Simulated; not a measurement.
# Li9S3N (Pm-3m): the host for defect calculations, part 2 of 3

Aim: the runs on the perfect crystal Li9S3N (Pm-3m) that a defect calculation needs first.

Plane-wave PAW DFT, LDA; relaxation of the host's cell and atoms (the session's first sound run).

So far: Set-up; Host cell relaxation; Primitive cell on a dense mesh.

**4. Self-consistent run**

This step: plane-wave PAW DFT, LDA; single point of the defect-free supercell, a test of its k-points.

System of this step: Li9S3N (Pm-3m). The cell holds 78 atoms: 54 Li, 18 S and 6 N. Cell: a = 12.001 Å, b = 7.590 Å, c = 10.734 Å, α = 90.0°, β = 90.0°, γ = 108.4°.

File pristine.sampling/input.yaml:

```yaml
crystal:
  lattice:
    - [10.7342814415, 5.3671407207, 0.0]
    - [-5.3671407207, 5.3671407207, 0.0]
    - [0.0, 0.0, 10.7342814415]
  atoms:
    - { symbol: Li, position: [0.0, 0.217083681, 0.3914581595] }
    - { symbol: Li, position: [0.3333333333, 0.8837503477, 0.3914581595] }
    - { symbol: Li, position: [0.6666666667, 0.5504170143, 0.3914581595] }
    - { symbol: Li, position: [0.144722454, 0.072361227, 0.1085418405] }
    - { symbol: Li, position: [0.4780557873, 0.7390278937, 0.1085418405] }
    - { symbol: Li, position: [0.8113891207, 0.4056945603, 0.1085418405] }
    - { symbol: Li, position: [0.1886108793, 0.5943054397, 0.3914581595] }
    - { symbol: Li, position: [0.5219442127, 0.2609721063, 0.3914581595] }
    - { symbol: Li, position: [0.855277546, 0.927638773, 0.3914581595] }
    - { symbol: Li, position: [0.0, 0.782916319, 0.1085418405] }
    - { symbol: Li, position: [0.3333333333, 0.4495829857, 0.1085418405] }
    - { symbol: Li, position: [0.6666666667, 0.1162496523, 0.1085418405] }
    - { symbol: Li, position: [0.0, 0.217083681, 0.1085418405] }
    - { symbol: Li, position: [0.3333333333, 0.8837503477, 0.1085418405] }
    - { symbol: Li, position: [0.6666666667, 0.5504170143, 0.1085418405] }
    - { symbol: Li, position: [0.1886108793, 0.5943054397, 0.1085418405] }
    - { symbol: Li, position: [0.5219442127, 0.2609721063, 0.1085418405] }
    - { symbol: Li, position: [0.855277546, 0.927638773, 0.1085418405] }
    - { symbol: Li, position: [0.0, 0.5, 0.25] }
    - { symbol: Li, position: [0.3333333333, 0.1666666667, 0.25] }
    - { symbol: Li, position: [0.6666666667, 0.8333333333, 0.25] }
    - { symbol: Li, position: [0.0, 0.782916319, 0.3914581595] }
    - { symbol: Li, position: [0.3333333333, 0.4495829857, 0.3914581595] }
    - { symbol: Li, position: [0.6666666667, 0.1162496523, 0.3914581595] }
    - { symbol: Li, position: [0.144722454, 0.072361227, 0.3914581595] }
    - { symbol: Li, position: [0.4780557873, 0.7390278937, 0.3914581595] }
    - { symbol: Li, position: [0.8113891207, 0.4056945603, 0.3914581595] }
    - { symbol: S, position: [0.0, 0.5, 0.0] }
    - { symbol: S, position: [0.3333333333, 0.1666666667, 0.0] }
    - { symbol: S, position: [0.6666666667, 0.8333333333, 0.0] }
    - { symbol: S, position: [0.1666666667, 0.3333333333, 0.25] }
    - { symbol: S, position: [0.5, 0.0, 0.25] }
    - { symbol: S, position: [0.8333333333, 0.6666666667, 0.25] }
    - { symbol: S, position: [0.1666666667, 0.8333333333, 0.25] }
    - { symbol: S, position: [0.5, 0.5, 0.25] }
    - { symbol: S, position: [0.8333333333, 0.1666666667, 0.25] }
    - { symbol: "N", position: [0.0, 0.0, 0.0] }
    - { symbol: "N", position: [0.3333333333, 0.6666666667, 0.0] }
    - { symbol: "N", position: [0.6666666667, 0.3333333333, 0.0] }
    - { symbol: Li, position: [0.0, 0.217083681, 0.8914581595] }
    - { symbol: Li, position: [0.3333333333, 0.8837503477, 0.8914581595] }
    - { symbol: Li, position: [0.6666666667, 0.5504170143, 0.8914581595] }
    - { symbol: Li, position: [0.144722454, 0.072361227, 0.6085418405] }
    - { symbol: Li, position: [0.4780557873, 0.7390278937, 0.6085418405] }
    - { symbol: Li, position: [0.8113891207, 0.4056945603, 0.6085418405] }
    - { symbol: Li, position: [0.1886108793, 0.5943054397, 0.8914581595] }
    - { symbol: Li, position: [0.5219442127, 0.2609721063, 0.8914581595] }
    - { symbol: Li, position: [0.855277546, 0.927638773, 0.8914581595] }
    - { symbol: Li, position: [0.0, 0.782916319, 0.6085418405] }
    - { symbol: Li, position: [0.3333333333, 0.4495829857, 0.6085418405] }
    - { symbol: Li, position: [0.6666666667, 0.1162496523, 0.6085418405] }
    - { symbol: Li, position: [0.0, 0.217083681, 0.6085418405] }
    - { symbol: Li, position: [0.3333333333, 0.8837503477, 0.6085418405] }
    - { symbol: Li, position: [0.6666666667, 0.5504170143, 0.6085418405] }
    - { symbol: Li, position: [0.1886108793, 0.5943054397, 0.6085418405] }
    - { symbol: Li, position: [0.5219442127, 0.2609721063, 0.6085418405] }
    - { symbol: Li, position: [0.855277546, 0.927638773, 0.6085418405] }
    - { symbol: Li, position: [0.0, 0.5, 0.75] }
    - { symbol: Li, position: [0.3333333333, 0.1666666667, 0.75] }
    - { symbol: Li, position: [0.6666666667, 0.8333333333, 0.75] }
    - { symbol: Li, position: [0.0, 0.782916319, 0.8914581595] }
    - { symbol: Li, position: [0.3333333333, 0.4495829857, 0.8914581595] }
    - { symbol: Li, position: [0.6666666667, 0.1162496523, 0.8914581595] }
    - { symbol: Li, position: [0.144722454, 0.072361227, 0.8914581595] }
    - { symbol: Li, position: [0.4780557873, 0.7390278937, 0.8914581595] }
    - { symbol: Li, position: [0.8113891207, 0.4056945603, 0.8914581595] }
    - { symbol: S, position: [0.0, 0.5, 0.5] }
    - { symbol: S, position: [0.3333333333, 0.1666666667, 0.5] }
    - { symbol: S, position: [0.6666666667, 0.8333333333, 0.5] }
    - { symbol: S, position: [0.1666666667, 0.3333333333, 0.75] }
    - { symbol: S, position: [0.5, 0.0, 0.75] }
    - { symbol: S, position: [0.8333333333, 0.6666666667, 0.75] }
    - { symbol: S, position: [0.1666666667, 0.8333333333, 0.75] }
    - { symbol: S, position: [0.5, 0.5, 0.75] }
    - { symbol: S, position: [0.8333333333, 0.1666666667, 0.75] }
    - { symbol: "N", position: [0.0, 0.0, 0.5] }
    - { symbol: "N", position: [0.3333333333, 0.6666666667, 0.5] }
    - { symbol: "N", position: [0.6666666667, 0.3333333333, 0.5] }
basis:
  ecutwfc: 420
  xc_grid: 2
hamiltonian:
  xc: lda
kpoints:
  mp_grid: { grid: [1, 1, 1] }
scf:
  occupations: { method: fermi_dirac, width: 0.01 }
  max_iter: 80
```

Run with:

```console
$ dft run input.yaml --threads 4 --pin off --max-ram 7536MiB --backend cpu --events-out ev --progress --plain --runs-dir out
```

Numbers of over 12 decimals in the logs are rounded to 6 here.

Log:

```text
[...]
Crystal: 78 atoms, lattice volume = 927.642 Å³
Basis set: ecut = 420 eV, 18037 PW (Γ), exchange–correlation on 162×108×144 points (8 copies of the dense FFT grid, shifted against one another)
Bands: 228, of which v1, the nominal top of the filled ones, is band 150 counted from 1 (149 counted from 0)
Symmetry: 48 space group operations
[...]
k-points: 1
[...]
SCF iter   1: F=—  HF=-28869.210435 eV  |F-HF|=—  |Δ(HF+E_count)|=         —  Δρ=7.40e-3  dr2=2.94e-1  ethr=1.77e-3  ⟨swp⟩=6.0  Hψ=976  notcnv=0  defer=48
[...]
SCF iter   6: F=-28868.877326 eV  HF=-28868.877326 eV  |F-HF|=1.19e-7  |Δ(HF+E_count)|=   9.07e-7  Δρ=4.65e-6  dr2=2.19e-7  ethr=3.09e-10  ⟨swp⟩=3.0  Hψ=397  notcnv=0
SCF 1 converged in 6 iterations: F = -28868.877326 eV  dr2 = 2.19e-7
[...]
SCF converged after 6 iterations
Free energy (F): -28868.877326 eV
[...]
Internal energy: -28868.877326 eV  (E = F + TS)
E sigma→0 (E₀):  -28868.877326 eV
Fermi energy:    5.080468 eV
[...]
```

Elapsed: 1.5 s, on 4 threads of Intel Xeon 6975P-C (Granite Rapids), shared host; peak memory 0.89 GiB; 5 s of CPU time.

Numbers from this step:

```
energy over dense mesh : 0.04054 eV/atom
```

**5. Defect free supercell relaxed from its symmetric sites**

This cell, the one that will hold the defects, is built from the relaxed host. Its coarser k-points can move the atoms a little, so it is relaxed from the symmetric sites, as the reference for the test of stability.

This step: plane-wave PAW DFT, LDA; relaxation of the defect-free supercell from its symmetric sites.

pristine.symmetric/input.yaml, as its differences from pristine.sampling/input.yaml of step 4:

```diff
@@ -94 +94,12 @@
   max_iter: 80
+output:
+  forces: true
+relax:
+  f_tol: 0.01
+  max_steps: 60
+  escape_saddle: false
+checkpoint:
+  write: "../pristine.symmetric.run"
+  compress: false
+  write_wavefunctions: false
+  write_every: 100000
```

Log:

```text
[...]
Crystal: 78 atoms, lattice volume = 927.642 Å³
Basis set: ecut = 420 eV, 18037 PW (Γ), exchange–correlation on 162×108×144 points (8 copies of the dense FFT grid, shifted against one another)
Bands: 228, of which v1, the nominal top of the filled ones, is band 150 counted from 1 (149 counted from 0)
Symmetry: 48 space group operations
[...]
k-points: 1
[...]
SCF iter   1: F=—  HF=-28869.210445 eV  |F-HF|=—  |Δ(HF+E_count)|=         —  Δρ=7.40e-3  dr2=2.94e-1  ethr=1.77e-3  ⟨swp⟩=6.0  Hψ=976  notcnv=0  defer=48
[...]
SCF iter   6: F=-28868.877326 eV  HF=-28868.877326 eV  |F-HF|=1.44e-7  |Δ(HF+E_count)|=   8.87e-7  Δρ=4.90e-6  dr2=2.52e-7  ethr=8.33e-10  ⟨swp⟩=4.0  Hψ=529  notcnv=0
SCF 1 converged in 6 iterations: F = -28868.877326 eV  dr2 = 2.52e-7
[...]
relax step   1: F+E_penalty+E_count = -28868.87732617 eV  Δ(F+E_penalty+E_count) = +0.000e0 eV  max|allowed force component| = 7.490e-2 eV/Å  Δτ_max = 0.0000 Å  (6 SCF iters, dr2 threshold 2.50e-6 eV, accepted)
[...]
relax step   2: F+E_penalty+E_count = -28868.89080057 eV  Δ(F+E_penalty+E_count) = -1.347e-2 eV  max|allowed force component| = 3.326e-2 eV/Å  Δτ_max = 0.0076 Å  (6 SCF iters, dr2 threshold 3.51e-7 eV, accepted)
SCF iter   1: F=—  HF=-28868.896345 eV  |F-HF|=—  |Δ(HF+E_count)|=         —  Δρ=4.85e-4  dr2=2.19e-3  ethr=9.80e-6  ⟨swp⟩=5.0  Hψ=532  notcnv=0  defer=70
[...]
SCF iter   6: F=-28868.895506 eV  HF=-28868.895506 eV  |F-HF|=5.46e-11  |Δ(HF+E_count)|=   2.06e-9  Δρ=2.31e-7  dr2=6.73e-10  ethr=3.46e-12  ⟨swp⟩=2.0  Hψ=556  notcnv=0
SCF 3 converged in 6 iterations: F = -28868.895506 eV  dr2 = 6.73e-10
relax step   3: F+E_penalty+E_count = -28868.89550582 eV  Δ(F+E_penalty+E_count) = -4.705e-3 eV  max|allowed force component| = 8.824e-3 eV/Å  Δτ_max = 0.0084 Å  (6 SCF iters, accepted)
SCF converged after 6 iterations
Free energy (F): -28868.895506 eV
[...]
Internal energy: -28868.895506 eV  (E = F + TS)
E sigma→0 (E₀):  -28868.895506 eV
Fermi energy:    5.075856 eV
[...]
--- Forces (eV/Å), atoms counted from 1 ---
  atom   1  Li    -0.00492085     0.00492085     0.00436810
  atom   2  Li    -0.00492085     0.00492085     0.00436810
  atom   3  Li    -0.00492085     0.00492085     0.00436810
  atom   4  Li     0.00286602     0.00286602    -0.00882416
  atom   5  Li     0.00286602     0.00286602    -0.00882416
  atom   6  Li     0.00286602     0.00286602    -0.00882416
  atom   7  Li    -0.00286602    -0.00286602     0.00882416
  atom   8  Li    -0.00286602    -0.00286602     0.00882416
  atom   9  Li    -0.00286602    -0.00286602     0.00882416
  atom  10  Li     0.00492085    -0.00492085    -0.00436810
  atom  11  Li     0.00492085    -0.00492085    -0.00436810
  atom  12  Li     0.00492085    -0.00492085    -0.00436810
  atom  13  Li    -0.00492085     0.00492085    -0.00436810
  atom  14  Li    -0.00492085     0.00492085    -0.00436810
  atom  15  Li    -0.00492085     0.00492085    -0.00436810
  atom  16  Li    -0.00286602    -0.00286602    -0.00882416
  atom  17  Li    -0.00286602    -0.00286602    -0.00882416
  atom  18  Li    -0.00286602    -0.00286602    -0.00882416
  atom  19  Li    -0.00000000    -0.00000000    -0.00000000
  atom  20  Li    -0.00000000    -0.00000000     0.00000000
  atom  21  Li     0.00000000    -0.00000000     0.00000000
  atom  22  Li     0.00492085    -0.00492085     0.00436810
  atom  23  Li     0.00492085    -0.00492085     0.00436810
  atom  24  Li     0.00492085    -0.00492085     0.00436810
  atom  25  Li     0.00286602     0.00286602     0.00882416
  atom  26  Li     0.00286602     0.00286602     0.00882416
  atom  27  Li     0.00286602     0.00286602     0.00882416
  atom  28  S      0.00000000    -0.00000000     0.00000000
  atom  29  S      0.00000000     0.00000000     0.00000000
  atom  30  S      0.00000000     0.00000000    -0.00000000
  atom  31  S      0.00000000    -0.00000000    -0.00000000
  atom  32  S     -0.00000000     0.00000000     0.00000000
  atom  33  S     -0.00000000    -0.00000000     0.00000000
  atom  34  S      0.00000000     0.00000000    -0.00000000
  atom  35  S      0.00000000     0.00000000     0.00000000
  atom  36  S     -0.00000000     0.00000000     0.00000000
  atom  37  N      0.00000000    -0.00000000     0.00000000
  atom  38  N      0.00000000     0.00000000    -0.00000000
  atom  39  N      0.00000000     0.00000000     0.00000000
  atom  40  Li    -0.00492085     0.00492085     0.00436810
[...]
atom  67  S      0.00000000     0.00000000    -0.00000000
  atom  68  S      0.00000000     0.00000000     0.00000000
  atom  69  S     -0.00000000     0.00000000     0.00000000
  atom  70  S      0.00000000    -0.00000000     0.00000000
  atom  71  S      0.00000000     0.00000000    -0.00000000
  atom  72  S      0.00000000    -0.00000000    -0.00000000
  atom  73  S      0.00000000     0.00000000     0.00000000
  atom  74  S      0.00000000    -0.00000000    -0.00000000
  atom  75  S     -0.00000000    -0.00000000     0.00000000
  atom  76  N      0.00000000     0.00000000    -0.00000000
  atom  77  N     -0.00000000     0.00000000     0.00000000
  atom  78  N      0.00000000     0.00000000    -0.00000000
  max |Σ_I F_I| component: 1.30e-17 eV/Å
--- Relaxed structure (3 steps of the walk, 3 accepted, 0 SCFs on fresh bases) ---
  F+E_penalty+E_count = -28868.89550582 eV   max|allowed force component| = 8.824e-3 eV/Å
  atoms:
    - { symbol: Li, position: [-1.3877787807814457e-17, 0.217702, 0.392697] }
    - { symbol: Li, position: [0.333333, 0.884369, 0.392697] }
    - { symbol: Li, position: [0.666667, 0.551036, 0.392697] }
    - { symbol: Li, position: [0.144040, 0.072020, 0.109548] }
    - { symbol: Li, position: [0.477373, 0.738686, 0.109548] }
    - { symbol: Li, position: [0.810706, 0.405353, 0.109548] }
    - { symbol: Li, position: [0.189294, 0.594647, 0.390452] }
    - { symbol: Li, position: [0.522627, 0.261314, 0.390452] }
    - { symbol: Li, position: [0.855960, 0.927980, 0.390452] }
    - { symbol: Li, position: [-1.1102230246251565e-16, 0.782298, 0.107303] }
    - { symbol: Li, position: [0.333333, 0.448964, 0.107303] }
    - { symbol: Li, position: [0.666667, 0.115631, 0.107303] }
    - { symbol: Li, position: [-1.3877787807814457e-17, 0.217702, 0.107303] }
    - { symbol: Li, position: [0.333333, 0.884369, 0.107303] }
    - { symbol: Li, position: [0.666667, 0.551036, 0.107303] }
    - { symbol: Li, position: [0.189294, 0.594647, 0.109548] }
    - { symbol: Li, position: [0.522627, 0.261314, 0.109548] }
    - { symbol: Li, position: [0.855960, 0.927980, 0.109548] }
    - { symbol: Li, position: [0.0, 0.500000, 0.250000] }
    - { symbol: Li, position: [0.333333, 0.166667, 0.250000] }
    - { symbol: Li, position: [0.666667, 0.833333, 0.250000] }
    - { symbol: Li, position: [-1.1102230246251565e-16, 0.782298, 0.392697] }
    - { symbol: Li, position: [0.333333, 0.448964, 0.392697] }
    - { symbol: Li, position: [0.666667, 0.115631, 0.392697] }
    - { symbol: Li, position: [0.144040, 0.072020, 0.390452] }
    - { symbol: Li, position: [0.477373, 0.738686, 0.390452] }
    - { symbol: Li, position: [0.810706, 0.405353, 0.390452] }
    - { symbol: S, position: [0.0, 0.500000, 0] }
    - { symbol: S, position: [0.333333, 0.166667, 0] }
    - { symbol: S, position: [0.666667, 0.833333, 0] }
    - { symbol: S, position: [0.166667, 0.333333, 0.250000] }
    - { symbol: S, position: [0.5, -5.551115123125783e-17, 0.250000] }
    - { symbol: S, position: [0.833333, 0.666667, 0.250000] }
    - { symbol: S, position: [0.166667, 0.833333, 0.250000] }
    - { symbol: S, position: [0.500000, 0.500000, 0.250000] }
    - { symbol: S, position: [0.833333, 0.166667, 0.250000] }
    - { symbol: N, position: [0, 0, 0] }
    - { symbol: N, position: [0.333333, 0.666667, 0] }
    - { symbol: N, position: [0.666667, 0.333333, 0] }
    - { symbol: Li, position: [-1.3877787807814457e-17, 0.217702, 0.892697] }
    - { symbol: Li, position: [0.333333, 0.884369, 0.892697] }
    - { symbol: Li, position: [0.666667, 0.551036, 0.892697] }
    - { symbol: Li, position: [0.144040, 0.072020, 0.609548] }
    - { symbol: Li, position: [0.477373, 0.738686, 0.609548] }
    - { symbol: Li, position: [0.810706, 0.405353, 0.609548] }
    - { symbol: Li, position: [0.189294, 0.594647, 0.890452] }
    - { symbol: Li, position: [0.522627, 0.261314, 0.890452] }
    - { symbol: Li, position: [0.855960, 0.927980, 0.890452] }
    - { symbol: Li, position: [-1.1102230246251565e-16, 0.782298, 0.607303] }
    - { symbol: Li, position: [0.333333, 0.448964, 0.607303] }
    - { symbol: Li, position: [0.666667, 0.115631, 0.607303] }
    - { symbol: Li, position: [-1.3877787807814457e-17, 0.217702, 0.607303] }
    - { symbol: Li, position: [0.333333, 0.884369, 0.607303] }
    - { symbol: Li, position: [0.666667, 0.551036, 0.607303] }
    - { symbol: Li, position: [0.189294, 0.594647, 0.609548] }
    - { symbol: Li, position: [0.522627, 0.261314, 0.609548] }
    - { symbol: Li, position: [0.855960, 0.927980, 0.609548] }
    - { symbol: Li, position: [0.0, 0.500000, 0.750000] }
    - { symbol: Li, position: [0.333333, 0.166667, 0.750000] }
    - { symbol: Li, position: [0.666667, 0.833333, 0.750000] }
    - { symbol: Li, position: [-1.1102230246251565e-16, 0.782298, 0.892697] }
    - { symbol: Li, position: [0.333333, 0.448964, 0.892697] }
    - { symbol: Li, position: [0.666667, 0.115631, 0.892697] }
    - { symbol: Li, position: [0.144040, 0.072020, 0.890452] }
    - { symbol: Li, position: [0.477373, 0.738686, 0.890452] }
    - { symbol: Li, position: [0.810706, 0.405353, 0.890452] }
    - { symbol: S, position: [0.0, 0.500000, 0.500000] }
    - { symbol: S, position: [0.333333, 0.166667, 0.500000] }
    - { symbol: S, position: [0.666667, 0.833333, 0.500000] }
    - { symbol: S, position: [0.166667, 0.333333, 0.750000] }
    - { symbol: S, position: [0.5, -5.551115123125783e-17, 0.750000] }
    - { symbol: S, position: [0.833333, 0.666667, 0.750000] }
    - { symbol: S, position: [0.166667, 0.833333, 0.750000] }
    - { symbol: S, position: [0.500000, 0.500000, 0.750000] }
    - { symbol: S, position: [0.833333, 0.166667, 0.750000] }
    - { symbol: N, position: [0, 0, 0.500000] }
    - { symbol: N, position: [0.333333, 0.666667, 0.500000] }
    - { symbol: N, position: [0.666667, 0.333333, 0.500000] }
```

It took 4.6 s on 4 threads; peak memory 0.92 GiB.

The steps of the relaxation:

```csv
step,energy less that of the first step (eV),largest force component (eV/Å)
1,0.0000,0.0749
2,-0.0135,0.0333
3,-0.0182,0.0088
```

Forces are held to the 48 operations that the run works with; a distortion that breaks them can't arise in this run.

The atoms that moved most (Å):

| atom | dx | dy | dz | length |
| --- | --- | --- | --- | --- |
| Li50 | 0.003 | -0.003 | -0.013 | 0.014 |
| Li54 | -0.003 | 0.003 | -0.013 | 0.014 |
| Li11 | 0.003 | -0.003 | -0.013 | 0.014 |
| Li15 | -0.003 | 0.003 | -0.013 | 0.014 |
| Li23 | 0.003 | -0.003 | 0.013 | 0.014 |
| Li3 | -0.003 | 0.003 | 0.013 | 0.014 |
| Li62 | 0.003 | -0.003 | 0.013 | 0.014 |
| Li42 | -0.003 | 0.003 | 0.013 | 0.014 |

The relaxation ends 0.2 meV an atom lower, with a largest force component of 0.0088 eV/Å.

[end of part 2 of 3]

[Logs are printed without paths, hosts, clocks, repeated set-up lines and the standing remarks that a program may print on its own settings, such as how far it seeks lower states.]

[Hosts, paths, dates, database ids (printed as entryN), source tags and the programs' standing remarks are cut or masked in the printed files.]

[Runs of the host that timed out are not shown.]

[For some hosts the program warned that the k-mesh of the response run may be too coarse for force constants and the static dielectric constant; such warnings are not always shown.]

[The program warned that the k-mesh of a response run behind this text may be too coarse: force constants, and the static dielectric constant and all else formed from them, are not shown converged.]
